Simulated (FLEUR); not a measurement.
# Collinear magnetic orders of DyCd with FLEUR

A self-consistent run ends on one state, which hangs on the start. Several orders of DyCd are started in FLEUR and their energies compared.

Program: FLEUR MaX-R8.1. Level of theory: PBE with U = 6 eV on Dy f; all-electron FLAPW, Dirac cores, scalar-relativistic bands. Results are calculated unless marked as measured.

Most raw output is cut from this account.

### Step 1. The starting structure

The structure is cubic, space group Pm-3m (No. 221). The conventional cell has a = 3.723 Å, b = 3.723 Å, c = 3.723 Å, α = 90.00°, β = 90.00°, γ = 90.00°. Dy has 8 Cd at 3.22 Å nearest. Nearest to Cd lie 8 Dy at 3.22 Å. Farther neighbours are not listed.

The cell comes from a database of computed structures and need not be the stable phase.

### Step 2. Start 1: ferro +

The parallel start comes first: it shows whether parallel moments hold. The U counters the self-interaction that shrinks the moments of a localised shell.

The file n_mmp_mat seeds the f occupations with whole cubic orbitals by Hund's first rule, so that the U acts from the first pass. inpgen writes inp.xml from crystal.txt; cutoffs, mixing, functional, smearing and local orbitals are then set in the file. The k list default-1 (kpts.xml, not shown) is a Γ-centred 6×6×6 mesh; where the ranks do not divide the number of points, some are split in two of half the weight.

inp.xml reads:

```
<?xml version="1.0" encoding="UTF-8" standalone="no"?>
<fleurInput fleurInputVersion="0.39">
   <comment>
      DyCd
   </comment>
   <calculationSetup>
      <cutoffs Kmax="3.6" Gmax="10.8" GmaxXC="10.8" numbands="0"/>
      <scfLoop itmax="130" minDistance="0.0001" maxIterBroyd="15" imix="Anderson" alpha="0.05" precondParam="0.0" spinf="2.0" sdNocoIR="T"/>
      <coreElectrons ctail="T" frcor="F" kcrel="0" coretail_lmax="0"/>
      <xcFunctional name="pbe" relativisticCorrections="F"/>
      <magnetism jspins="2"/>
      <soc l_soc="F" theta="0.0" phi="0.0" spav="F"/>
      <expertModes spex="0" secvar="F"/>
      <geometryOptimization l_f="F" forcealpha="1.0" forcemix="BFGS" epsdisp="0.00001" epsforce="0.00001"/>
      <ldaU l_linMix="F" mixParam="0.05" spinf="1.0"/>
   </calculationSetup>
   <cell>
      <bzIntegration valenceElectrons="38.0" mode="hist" fermiSmearingEnergy="0.00183747">
         <kPointListSelection listName="default-1"/>
         <xi:include xmlns:xi="http://www.w3.org/2001/XInclude" href="kpts.xml"> </xi:include>
      </bzIntegration>
      <xi:include xmlns:xi="http://www.w3.org/2001/XInclude" href="sym.xml"> </xi:include>
      <bulkLattice scale="1.0">
         <bravaisMatrix>
            <row-1>    7.0353873017250219     0.0000000000000000     0.0000000000000000</row-1>
            <row-2>    0.0000000000000000     7.0353873017250219     0.0000000000000000</row-2>
            <row-3>    0.0000000000000000     0.0000000000000000     7.0353873017250219</row-3>
         </bravaisMatrix>
      </bulkLattice>
   </cell>
   <atomSpecies>
      <species name="Dysprosium5.001" element="Dy" atomicNumber="66">
         <mtSphere radius="2.8" gridPoints="925" logIncrement="0.014"/>
         <atomicCutoffs lmax="10" lnonsphr="8"/>
         <electronConfig flipSpins="F">
            <coreConfig>(1s1/2) (2s1/2) (2p1/2) (2p3/2) (3s1/2) (3p1/2) (3p3/2) (4s1/2) (3d3/2) (3d5/2) (4p1/2) (4p3/2) (4d3/2) (4d5/2)</coreConfig>
            <valenceConfig>(5s1/2) (5p1/2) (5p3/2) (6s1/2) (4f5/2) (4f7/2)</valenceConfig>
            <stateOccupation state="(4f5/2)" spinUp="3.0" spinDown="1.2857142857143"/>
            <stateOccupation state="(4f7/2)" spinUp="4.0" spinDown="1.7142857142857"/>
         </electronConfig>
         <energyParameters s="6" p="6" d="5" f="4"/>
         <ldaU l="3" U="6.0" J="0.0" l_amf="F"/>
         <lo type="SCLO" l="0" n="5" eDeriv="0"/>
         <lo type="SCLO" l="1" n="5" eDeriv="0"/>
      </species>
      <species name="Cadmium (Cd)" element="Cd" atomicNumber="48">
         <mtSphere radius="2.8" gridPoints="925" logIncrement="0.014"/>
         <atomicCutoffs lmax="10" lnonsphr="8"/>
         <electronConfig flipSpins="F">
            <coreConfig>(1s1/2) (2s1/2) (2p1/2) (2p3/2) (3s1/2) (3p1/2) (3p3/2) (4s1/2) (3d3/2) (3d5/2)</coreConfig>
            <valenceConfig>(4p1/2) (4p3/2) (5s1/2) (4d3/2) (4d5/2)</valenceConfig>
         </electronConfig>
         <energyParameters s="5" p="5" d="4" f="4"/>
         <lo type="SCLO" l="1" n="4" eDeriv="0"/>
      </species>
   </atomSpecies>
   <atomGroups>
      <atomGroup species="Dysprosium5.001">
         <relPos label="                   1">1.000/2.000 1.000/2.000 1.000/2.000</relPos>
         <force calculate="T" relaxXYZ="TTT"/>
      </atomGroup>
      <atomGroup species="Cadmium (Cd)">
         <relPos label="                   2">.0000000000 .0000000000 .0000000000</relPos>
         <force calculate="T" relaxXYZ="TTT"/>
      </atomGroup>
   </atomGroups>
   <output dos="F" band="F" slice="F">
      <bandDOS minEnergy="-.5*Htr" maxEnergy="0.5*Htr" sigma="0.015" storeEVData="T"/>
      <plotting iplot="0" polar="F">
         <plot TwoD="T" vec1="  1.0  0.0  0.0" vec2="  0.0  1.0  0.0" vec3="  0.0  0.0  1.0" zero="  0.0  0.0  0.0" file="plot"/>
      </plotting>
      <moessbauerParams electricFieldGradient="F" isomerShift="F" coreHyperfine="F" valenceHyperfine="F"/>
   </output>
</fleurInput>
```

crystal.txt reads:

```
DyCd
&input film=F cartesian=F /
3.72296663000  0.00000000000  0.00000000000
0.00000000000  3.72296663000  0.00000000000
0.00000000000  0.00000000000  3.72296663000
1.8897261246
1.0 1.0 1.0

2
66 0.50000000000  0.50000000000  0.50000000000 : 5.001
48 0.00000000000  0.00000000000  0.00000000000

&kpt div1=6 div2=6 div3=6 gamma=T /
```

Command:

```sh
> OMP_NUM_THREADS=1 inpgen -f crystal.txt > inpgen.log  # inp.xml is then edited as shown
> OMP_NUM_THREADS=1 mpirun -n 4 fleur_MPI > fleur.log
```

The job ended after 19 s (4 MPI ranks of Intel Xeon Platinum 8559C (Emerald Rapids), shared host; peak memory 0.27 GiB).

Read from the output:

```
free energy                                                       : -483392.3563 eV
program's band gap on this mesh (in a metal only a level spacing) : 0.002309 eV
magnetization                                                     : 5.046 μB
final state                                                       : ferromagnetic
largest moment                                                    : 4.870 μB
```

After 26 cycles the largest moment stands at 4.87 μB.

### Step 3. Start 2: antiferro q=(1/2,1/2,1/2) +-

An opposed order shows whether neighbours prefer unlike signs.

This order needs a doubled cell of 4 atoms. The mesh is halved along the doubled vector, so that both cells sample the same points. The k list default-1 (kpts.xml, not shown) is a Γ-centred 3×6×6 mesh.

Changes to inp.xml since step 2:

```diff
@@ -17,3 +17,3 @@
    <cell>
-      <bzIntegration valenceElectrons="38.0" mode="hist" fermiSmearingEnergy="0.00183747">
+      <bzIntegration valenceElectrons="76.0" mode="hist" fermiSmearingEnergy="0.00183747">
          <kPointListSelection listName="default-1"/>
@@ -24,5 +24,5 @@
          <bravaisMatrix>
-            <row-1>    7.0353873017250219     0.0000000000000000     0.0000000000000000</row-1>
-            <row-2>    0.0000000000000000     7.0353873017250219     0.0000000000000000</row-2>
-            <row-3>    0.0000000000000000     0.0000000000000000     7.0353873017250219</row-3>
+            <row-1>   14.0707746034500438     0.0000000000000000     0.0000000000000000</row-1>
+            <row-2>    7.0353873017250219     7.0353873017250219     0.0000000000000000</row-2>
+            <row-3>    7.0353873017250219     0.0000000000000000     7.0353873017250219</row-3>
          </bravaisMatrix>
@@ -39,2 +39,16 @@
             <stateOccupation state="(4f7/2)" spinUp="4.0" spinDown="1.7142857142857"/>
+         </electronConfig>
+         <energyParameters s="6" p="6" d="5" f="4"/>
+         <ldaU l="3" U="6.0" J="0.0" l_amf="F"/>
+         <lo type="SCLO" l="0" n="5" eDeriv="0"/>
+         <lo type="SCLO" l="1" n="5" eDeriv="0"/>
+      </species>
+      <species name="Dysprosium-5.001" element="Dy" atomicNumber="66">
+         <mtSphere radius="2.8" gridPoints="925" logIncrement="0.014"/>
+         <atomicCutoffs lmax="10" lnonsphr="8"/>
+         <electronConfig flipSpins="F">
+            <coreConfig>(1s1/2) (2s1/2) (2p1/2) (2p3/2) (3s1/2) (3p1/2) (3p3/2) (4s1/2) (3d3/2) (3d5/2) (4p1/2) (4p3/2) (4d3/2) (4d5/2)</coreConfig>
+            <valenceConfig>(5s1/2) (5p1/2) (5p3/2) (6s1/2) (4f5/2) (4f7/2)</valenceConfig>
+            <stateOccupation state="(4f5/2)" spinUp="1.2857142857143" spinDown="3.0"/>
+            <stateOccupation state="(4f7/2)" spinUp="1.7142857142857" spinDown="4.0"/>
          </electronConfig>
@@ -61,4 +75,9 @@
       </atomGroup>
+      <atomGroup species="Dysprosium-5.001">
+         <relPos label="                   2">.0000000000 1.000/2.000 1.000/2.000</relPos>
+         <force calculate="T" relaxXYZ="TTT"/>
+      </atomGroup>
       <atomGroup species="Cadmium (Cd)">
-         <relPos label="                   2">.0000000000 .0000000000 .0000000000</relPos>
+         <relPos label="                   3">-1.000/4.000 .0000000000 .0000000000</relPos>
+         <relPos label="                   4">1.000/4.000 .0000000000 .0000000000</relPos>
          <force calculate="T" relaxXYZ="TTT"/>
```

crystal.txt reads:

```
DyCd
&input film=F cartesian=F /
7.44593326000  0.00000000000  0.00000000000
3.72296663000  3.72296663000  0.00000000000
3.72296663000  0.00000000000  3.72296663000
1.8897261246
1.0 1.0 1.0

4
66 0.75000000000  0.50000000000  0.50000000000 : 5.001
66 0.25000000000  0.50000000000  0.50000000000 : -5.001
48 0.00000000000  0.00000000000  0.00000000000
48 0.50000000000  0.00000000000  0.00000000000

&kpt div1=3 div2=6 div3=6 gamma=T /
```

It took 91 s on 4 MPI ranks; peak memory 0.37 GiB.

Spin moment in the muffin-tin sphere by atom:

```
atom  spin moment in the muffin-tin sphere (μB)
 Dy1                                       4.29
 Dy2                                      -4.29
 Cd3                                       0.00
 Cd4                                       0.00
```

Read from the output:

- free energy: -966786.8327 eV
- program's band gap on this mesh (in a metal only a level spacing): 1.00e-10 eV
- magnetization: 0 μB
- final state: antiferromagnetic

It lies 1060 meV a seeded atom under the first start (under a U so large a difference can come mostly from another filling of the orbitals), and its largest moment is 4.29 μB against 4.87 μB.

### Step 4. Order 3, typed as antiferro q=(0,0,1/2) +-

This order needs a doubled cell of 4 atoms. The mesh is halved along the doubled vector, so that both cells sample the same points. The k list default-1 (kpts.xml, not shown) is a Γ-centred 6×6×3 mesh.

Changes to inp.xml since step 3:

```diff
@@ -24,5 +24,5 @@
          <bravaisMatrix>
-            <row-1>   14.0707746034500438     0.0000000000000000     0.0000000000000000</row-1>
-            <row-2>    7.0353873017250219     7.0353873017250219     0.0000000000000000</row-2>
-            <row-3>    7.0353873017250219     0.0000000000000000     7.0353873017250219</row-3>
+            <row-1>    7.0353873017250219     0.0000000000000000     0.0000000000000000</row-1>
+            <row-2>    0.0000000000000000     7.0353873017250219     0.0000000000000000</row-2>
+            <row-3>    0.0000000000000000     0.0000000000000000    14.0707746034500438</row-3>
          </bravaisMatrix>
@@ -72,3 +72,3 @@
       <atomGroup species="Dysprosium5.001">
-         <relPos label="                   1">1.000/2.000 1.000/2.000 1.000/2.000</relPos>
+         <relPos label="                   1">1.000/2.000 1.000/2.000 .0000000000</relPos>
          <force calculate="T" relaxXYZ="TTT"/>
@@ -76,3 +76,3 @@
       <atomGroup species="Dysprosium-5.001">
-         <relPos label="                   2">.0000000000 1.000/2.000 1.000/2.000</relPos>
+         <relPos label="                   2">1.000/2.000 1.000/2.000 1.000/2.000</relPos>
          <force calculate="T" relaxXYZ="TTT"/>
@@ -80,4 +80,4 @@
       <atomGroup species="Cadmium (Cd)">
-         <relPos label="                   3">-1.000/4.000 .0000000000 .0000000000</relPos>
-         <relPos label="                   4">1.000/4.000 .0000000000 .0000000000</relPos>
+         <relPos label="                   3">.0000000000 .0000000000 -1.000/4.000</relPos>
+         <relPos label="                   4">.0000000000 .0000000000 1.000/4.000</relPos>
          <force calculate="T" relaxXYZ="TTT"/>
```

crystal.txt reads:

```
DyCd
&input film=F cartesian=F /
3.72296663000  0.00000000000  0.00000000000
0.00000000000  3.72296663000  0.00000000000
0.00000000000  0.00000000000  7.44593326000
1.8897261246
1.0 1.0 1.0

4
66 0.50000000000  0.50000000000  0.25000000000 : 5.001
66 0.50000000000  0.50000000000  0.75000000000 : -5.001
48 0.00000000000  0.00000000000  0.00000000000
48 0.00000000000  0.00000000000  0.50000000000

&kpt div1=6 div2=6 div3=3 gamma=T /
```

Wall time 58 s (4 MPI ranks); peak memory 0.37 GiB; 3.9 min of CPU time.

Spin moment in the muffin-tin sphere by atom:

```
atom  spin moment in the muffin-tin sphere (μB)
 Dy1                                       5.23
 Dy2                                      -5.23
 Cd3                                       0.00
 Cd4                                       0.00
```

Read from the output:

```yaml
free_energy: -966788.2605 eV
program_s_band_gap_on_this_mesh_in_a_metal_only_a_level_spacing: 6.81e-5 eV
magnetization: 0 μB
final_state: antiferromagnetic
```

It lies 1774 meV a seeded atom under the first start (under a U so large a difference can come mostly from another filling of the orbitals), and its largest moment is 5.23 μB against 4.87 μB.

### Step 5. Ranking

Free energies are divided by the number of seeded atoms, so that cells of unlike size compare. Wavevectors q in the names are fractions of the primitive cell's reciprocal vectors.

Orders:

```
                       start        final state  typed order kept  energy over the lowest (meV a seeded atom)  largest sphere moment (μB)  net moment (μB a primitive cell)  mesh matched  CPU time (s)
                     ferro +      ferromagnetic               yes                                        1774                        4.87                             5.046           yes         76.33
antiferro q=(1/2,1/2,1/2) +-  antiferromagnetic               yes                                       713.9                       4.285                                 0           yes         365.1
    antiferro q=(0,0,1/2) +-  antiferromagnetic               yes                                           0                       5.226                                 0           yes         232.3
```

Eigenvalues of the occupation matrices of the first corrected atom:

```
                       start                       majority spin                       minority spin
                     ferro +  1.00 1.00 1.00 1.00 1.00 1.00 0.99  0.99 0.43 0.43 0.43 0.00 0.00 0.00
antiferro q=(1/2,1/2,1/2) +-  0.99 0.99 0.99 0.99 0.99 0.99 0.99  0.97 0.87 0.87 0.00 0.00 0.00 0.00
    antiferro q=(0,0,1/2) +-  1.00 1.00 1.00 1.00 1.00 1.00 1.00  0.99 0.99 0.01 0.01 0.00 0.00 0.00
```

### Step 6. Outcome

| Quantity | Value |
| --- | --- |
| moments, largest by run | 4.87, 4.29, 5.23 μB |
| spread of the energies | 1774 meV a seeded atom |

**Reading.** No order can be named lowest. Under a U these runs seem to end in unlike orbital states: the occupations of the corrected shell differ between them, or their energies lie too far apart for exchange. The differences are then no exchange energies. Open f shells have many stationary orbital fillings, so the state need not be the lowest, and spin-only moments miss the orbital part.

[Logs and program files are shortened in this print: banners, set-up blocks, solver, clock and traceback lines can be left out without a mark of their own.]

[Logs are printed without paths, hosts, clocks, repeated set-up lines and the standing remarks that a program may print on its own settings, such as how far it seeks lower states.]

[Hosts, paths, dates, database ids (printed as entryN), source tags and the programs' standing remarks are cut or masked in the printed files.]

[Where a cell is said to come from a database of computed structures, the database is the Materials Project.]
